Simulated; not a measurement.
Entries from a set of simulations; values are calculated unless marked as measured.

```xyz
3
Lattice="3.780 0.000 0.000 -1.890 3.274 0.000 0.000 0.000 6.773" Properties=species:S:1:pos:R:3 pbc="T T T" subject="Tc of TiTe2 (P-3m1) from its phonons" method="DFT PBE, scalar-relativistic, plane waves, PAW; PAW set soft_1" program="unnamed code" settings_of_one_run="cutoff 420 eV, 6×6×3 k-mesh, Methfessel-Paxton occupations, smearing width 0.2 eV, 12×12×8 scattering mesh, 3×3×1 q-mesh, PAW set soft 1" cost="8 runs, 18 min in all on 4 threads of Arm Neoverse V1, shared host (the runs of this entry)" notes="The q mesh has one point along an axis, so branches along it are rough. The crystal may be a metal at this level alone. The resistivity is not converged: the component that moves most changes by 65 % between the two finest meshes at 300 K. By the run’s own test λ is not converged in the fine mesh: it moves by 9 % between the two finest. The run’s transport test calls it not converged in the mesh; ρ(300 K) moves by 65 % in the component that moves most. These meshes are coarse. μ* is a typed number, phonons are harmonic, and spin fluctuations are left out; at μ* = 0.13 McMillan’s formula turns 1 % in λ into about 14 % in Tc." meshes="q 3×3×1, k 6×6×3, scattering 12×12×8" coupling_constant_lambda="0.310" log_mean_phonon_energy_omega_log="14.1 meV" allen_dynes_tc_at_mu_star_0p1="0.108 K" allen_dynes_tc_at_mu_star_0p13="0.0207 K" anisotropic_eliashberg_tc_at_mu_star_0p1="0.208 K"
Ti    0.000    0.000    0.000
Te    1.890    1.091    1.722
Te    0.000    2.182    5.051
```

[Logs are printed without paths, hosts, clocks, repeated set-up lines and the standing remarks that a program may print on its own settings, such as how far it seeks lower states.]

[Hosts, paths, dates, database ids (printed as entryN), source tags and the programs' standing remarks are cut or masked in the printed files.]
